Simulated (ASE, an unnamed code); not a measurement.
**Molecular dynamics of BH7C4N2O2F2 (P2_1/c) (144 atoms)**

Wanted: a short trajectory of BH7C4N2O2F2 (P2_1/c) (144 atoms) with its pair distributions.

Program: the unnamed code. Level of theory: Kohn-Sham DFT, PBE+D3(BJ), PAW (set soft_2), plane waves. Results are calculated unless marked as measured.

## (1) Starting point

The cell holds 144 atoms: 8 B, 56 H, 32 C, 16 N, 16 O and 16 F. Cell: a = 13.453 Å, b = 13.548 Å, c = 8.879 Å, α = 90.0°, β = 121.7°, γ = 90.0°. It derives from BH7C4N2O2F2 (P2_1/c), repeated 2×1×1. BH7C4N2O2F2, space group P2_1/c, structure from the Crystallography Open Database, 2 x 1 x 1 conventional cells; positions as listed; bonds to H set to neutron lengths (C-H 1.089, N-H 1.015, O-H 0.983, B-H 1.19 Å) where the listed ones are shorter.

What the set-up can't give: Sampling is at Γ alone, for a cell whose shortest periodic width is 8 Å.

## (2) Single point at the start

The forces at the start show how far the geometry lies from a minimum of this functional.

Input file input.yaml:

```yaml
crystal:
  lattice:
    - [13.4532, 0.0, 0.0]
    - [0.0, 13.5479, 0.0]
    - [-4.6659, 0.0, 7.55385]
  atoms:
    - { symbol: B, position: [0.08342, 0.8476, 0.21015] }
    - { symbol: B, position: [0.41658, 0.3476, 0.28985] }
    - { symbol: B, position: [0.41657, 0.1524, 0.78985] }
    - { symbol: B, position: [0.08343, 0.6524, 0.71015] }
    - { symbol: H, position: [0.03239, 0.95719, 0.65419] }
    - { symbol: H, position: [0.46761, 0.45719, 0.84581] }
    - { symbol: H, position: [0.46761, 0.04281, 0.34581] }
    - { symbol: H, position: [0.03239, 0.54281, 0.15419] }
    - { symbol: H, position: [0.37897, 0.94995, 0.50227] }
    - { symbol: H, position: [0.12103, 0.44995, 0.99773] }
    - { symbol: H, position: [0.12103, 0.05005, 0.49773] }
    - { symbol: H, position: [0.37897, 0.55005, 0.00227] }
    - { symbol: H, position: [0.47003, 0.8485, 0.52616] }
    - { symbol: H, position: [0.02997, 0.3485, 0.97384] }
    - { symbol: H, position: [0.02997, 0.1515, 0.47384] }
    - { symbol: H, position: [0.47003, 0.6515, 0.02616] }
    - { symbol: H, position: [0.33545, 0.77476, 0.78094] }
    - { symbol: H, position: [0.16455, 0.27476, 0.71906] }
    - { symbol: H, position: [0.16455, 0.22524, 0.21906] }
    - { symbol: H, position: [0.33545, 0.72524, 0.28094] }
    - { symbol: H, position: [0.3054, 0.77378, 0.56048] }
    - { symbol: H, position: [0.1946, 0.27378, 0.93952] }
    - { symbol: H, position: [0.1946, 0.22622, 0.43952] }
    - { symbol: H, position: [0.3054, 0.72622, 0.06048] }
    - { symbol: H, position: [0.2623, 0.87643, 0.63803] }
    - { symbol: H, position: [0.2377, 0.37643, 0.86197] }
    - { symbol: H, position: [0.2377, 0.12357, 0.36197] }
    - { symbol: H, position: [0.2623, 0.62357, 0.13803] }
    - { symbol: H, position: [0.16321, 0.93458, 0.88274] }
    - { symbol: H, position: [0.33679, 0.43458, 0.61726] }
    - { symbol: H, position: [0.33679, 0.06542, 0.11726] }
    - { symbol: H, position: [0.16321, 0.56542, 0.38274] }
    [... 106 atom lines left out ...]
    - { symbol: F, position: [0.97207, 0.14193, 0.69872] }
    - { symbol: F, position: [0.52793, 0.64193, 0.80128] }
    - { symbol: F, position: [0.64478, 0.75978, 0.25225] }
    - { symbol: F, position: [0.85522, 0.25978, 0.24775] }
    - { symbol: F, position: [0.85522, 0.24022, 0.74775] }
    - { symbol: F, position: [0.64478, 0.74022, 0.75225] }
kpoints:
  mp_grid: { grid: [1, 1, 1] }
hamiltonian:
  xc: pbe
  dispersion: d3bj
scf:
  occupations: { method: fixed }
output:
  forces: true
```

Command:

```
dft run input.yaml --threads 4 --pin off --max-ram 8192MiB --backend cpu --events-out ev --progress --plain --runs-dir out
```

Numbers of over 12 decimals in the logs are rounded to 6 here.

What it wrote:

```text
Warning: the atoms were moved onto the symmetric positions of the space group found under crystal.symmetry.tolerance 1.0e-5 (fractional; no operation is sought that the atoms, as they stand in a round, miss by more than twice it, and no atom is moved by as much as it), and the run uses the moved positions. [...]
Engine: dft, aarch64-unknown-linux-gnu
Pseudopotentials: kind: paw
Pseudopotential: B, paw, valence charge 3, recommended cutoff 420 eV (normal), B.paw
Pseudopotential: H, paw, valence charge 1, recommended cutoff 420 eV (normal), H.paw
Pseudopotential: C, paw, valence charge 4, recommended cutoff 420 eV (normal), C.paw
Pseudopotential: N, paw, valence charge 5, recommended cutoff 420 eV (normal), N.paw
Pseudopotential: O, paw, valence charge 6, recommended cutoff 420 eV (normal), O.paw
Pseudopotential: F, paw, valence charge 7, recommended cutoff 420 eV (normal), F.paw
[... 5 lines on functional and potentials left out ...]
Crystal: 144 atoms, lattice volume = 1376.784 Å³
Basis set: ecut = 420 eV, 26881 PW (Γ), exchange–correlation on 180×192×120 points (8 copies of the dense FFT grid, shifted against one another)
Bands: 392, of which v1, the nominal top of the filled ones, is band 248 counted from 1 (247 counted from 0)
Symmetry: 8 space group operations
Space group: P21/c (ITA 14), of the structure as read, at distance tolerance 1.1e-4 Å
k-points: 1
[... 13 lines on functional and potentials left out ...]
Initial density: superposition of atomic densities (neutral atoms: chi_scale 0, normalization atom), corrected by the library's trained network
Initial wavefunctions: pseudopotential atomic-orbital guess
Functional: x = pbe(κ = 0.804, μ = 0.219515), c = pbe(β = 0.066725)
SCF iter   1: F=—  HF=-38345.729327 eV  |F-HF|=—  |Δ(HF+E_count)|=         —  Δρ=6.57e-3  dr2=6.48e-1  ethr=1.77e-3  ⟨swp⟩=5.0  Hψ=1232  notcnv=0  defer=138
preconditioner: auto → Resta (q_TF=auto, 2.301 Å⁻¹)  ε∞=2.6  [insulator: Δε(μ)=3.003 eV  Ē_g=17.651 eV  n_scr=272 (ndim 8)  ℏωp=22.3 eV  f_vac=0.174  ε∞_Penn≈2.6]
SCF iter   2: F=—  HF=-38345.593570 eV  |F-HF|=—  |Δ(HF+E_count)|=   1.36e-1  Δρ=3.43e-3  dr2=1.10e-1  ethr=1.31e-4  ⟨swp⟩=2.0  Hψ=565  notcnv=0  defer=141
SCF iter   3: F=—  HF=-38345.589053 eV  |F-HF|=—  |Δ(HF+E_count)|=   4.52e-3  Δρ=1.54e-3  dr2=3.45e-2  ethr=2.22e-5  ⟨swp⟩=3.0  Hψ=468  notcnv=0  defer=73
automatic band count: iteration 3 solves 323 bands in place of 392: the levels show a gap, and the empty bands left out lie too high to hold charge; the band table lists the bands solved (type scf.n_extra_bands for more)
SCF iter   4: F=—  HF=-38345.585720 eV  |F-HF|=—  |Δ(HF+E_count)|=   3.33e-3  Δρ=5.04e-4  dr2=3.23e-3  ethr=6.96e-6  ⟨swp⟩=2.0  Hψ=466  notcnv=0  defer=73
SCF iter   5: F=—  HF=-38345.586158 eV  |F-HF|=—  |Δ(HF+E_count)|=   4.38e-4  Δρ=1.76e-4  dr2=3.95e-4  ethr=6.52e-7  ⟨swp⟩=2.0  Hψ=470  notcnv=0  defer=73
SCF iter   6: F=—  HF=-38345.586237 eV  |F-HF|=—  |Δ(HF+E_count)|=   7.95e-5  Δρ=8.67e-5  dr2=8.56e-5  ethr=7.96e-8  ⟨swp⟩=2.0  Hψ=504  notcnv=0  defer=73
SCF iter   7: F=—  HF=-38345.587846 eV  |F-HF|=—  |Δ(HF+E_count)|=   1.61e-3  Δρ=2.52e-5  dr2=7.45e-6  ethr=1.73e-8  ⟨swp⟩=2.0  Hψ=488  notcnv=0  defer=73
SCF iter   8: F=—  HF=-38345.587850 eV  |F-HF|=—  |Δ(HF+E_count)|=   4.40e-6  Δρ=1.31e-5  dr2=1.83e-6  ethr=1.50e-9  ⟨swp⟩=2.0  Hψ=488  notcnv=0  defer=73
SCF iter   9: F=-38345.587851 eV  HF=-38345.587851 eV  |F-HF|=1.44e-7  |Δ(HF+E_count)|=   3.82e-7  Δρ=2.94e-6  dr2=8.59e-8  ethr=2.02e-11  ⟨swp⟩=3.0  Hψ=1287  notcnv=0
SCF 1 converged in 9 iterations: F = -38345.587851 eV  dr2 = 8.59e-8
  greatest PAW one-centre occupation: 0.930 electrons in one spin orbital (limit 2), on the F atom at site 143 (counted from 0), in its partial waves of l = 0
SCF converged after 9 iterations
Free energy (F): -38345.587851 eV
Harris-Foulkes:  -38345.587851 eV  (|F-HF|=1.44e-7)
Internal energy: -38345.587851 eV  (E = F + TS)
E sigma→0 (E₀):  -38345.587851 eV
Fermi energy:    0.524913 eV
--- Per-component energies (eV) ---
  E_band       = -3805.071895
  E_kinetic    = 12311.930125
  E_local      = -39138.452897  (includes V_loc(G=0)·N_el)
  E_nonlocal   = 3744.890755
  E_hartree    = 14343.955861
  E_xc         = -5685.706780
  E_vxc        = -7179.494329  (∫ρ·V_xc dr)
  E_paw        = -11629.237912  (= ΣΔE_a)
  E_vpaw       = -2231.846272  (= ΣTr[D̂ρ^β])
  E_aug_tail   = -0.002036  (compensation charges beyond the density's cutoff)
  E_ewald      = -12283.947698
  E_disp       = -9.017268  (pairwise vdW)
  E_smearing   = -0.000000  (= −TS)
  E_closure    = -0.000000  (closes the sum)
  Σ components = -38345.587851   (vs F -38345.587851, Δ=0.00e0)
--- Forces (eV/Å), atoms counted from 1 ---
  atom   1  B     -0.02708198     0.04688853    -0.28965868
  atom   2  B      0.02708198     0.04688853     0.28965868
  atom   3  B      0.02708198    -0.04688853     0.28965868
  atom   4  B     -0.02708198    -0.04688853    -0.28965868
  atom   5  H      0.00547051     0.08704027    -0.14462265
  atom   6  H     -0.00547051     0.08704027     0.14462265
  atom   7  H     -0.00547051    -0.08704027     0.14462265
  atom   8  H      0.00547051    -0.08704027    -0.14462265
  atom   9  H     -0.22629489     0.08621682    -0.02702309
  atom  10  H      0.22629489     0.08621682     0.02702309
  atom  11  H      0.22629489    -0.08621682     0.02702309
  atom  12  H     -0.22629489    -0.08621682    -0.02702309
  atom  13  H      0.06263607    -0.14135605    -0.08918536
  atom  14  H     -0.06263607    -0.14135605     0.08918536
[...]
atom 143  F     -0.39788965     0.57494848    -0.16414371
  atom 144  F      0.39788965     0.57494848     0.16414371
  max |Σ_I F_I| component: 6.66e-16 eV/Å
```

Wall time 11 s (4 threads of Arm Neoverse V2, shared host); peak memory 1.7 GiB; 39 s of CPU time.

The program notes that positions were snapped to a detected symmetry.

Read from the output:

* free energy: -38345.5879 eV
* free energy per atom: -266.2888 eV/atom
* SCF cycles: 9
* r.m.s. force component: 0.3802 eV/Å
* longest force: 1.446 eV/Å
* Fermi energy: 0.5249 eV

The r.m.s. force component of 0.38 eV/Å sets the starting point.

Neighbours are counted within 1.34 Å (H-C), 1.85 Å (C-C), 1.62 Å (C-N), 1.68 Å (C-O), 1.72 Å (F-B), 1.55 Å (N-O), 1.83 Å (O-B).

Length of the force by element and coordination:

| element | coordination | atoms | mean length of the force (eV/Å) | spread | least | most |
| --- | --- | --- | --- | --- | --- | --- |
| B | all | 8 | 0.295 | 0 | 0.295 | 0.295 |
| C | all | 32 | 0.772 | 0.351 | 0.400 | 1.14 |
| C | 3 | 16 | 1.12 | 0.021 | 1.10 | 1.14 |
| C | 4 | 16 | 0.422 | 0.0214 | 0.400 | 0.443 |
| F | all | 16 | 0.745 | 0.0265 | 0.718 | 0.771 |
| H | all | 56 | 0.216 | 0.0979 | 0.0611 | 0.408 |
| N | all | 16 | 1.09 | 0.36 | 0.726 | 1.45 |
| N | 2 | 8 | 0.726 | 0 | 0.726 | 0.726 |
| N | 3 | 8 | 1.45 | 0 | 1.45 | 1.45 |
| O | all | 16 | 0.572 | 0.180 | 0.392 | 0.752 |

(Continued in part 2 of 3.)

[Logs are printed without paths, hosts, clocks, repeated set-up lines and the standing remarks that a program may print on its own settings, such as how far it seeks lower states.]

[Hosts, paths, dates, database ids (printed as entryN), source tags and the programs' standing remarks are cut or masked in the printed files.]
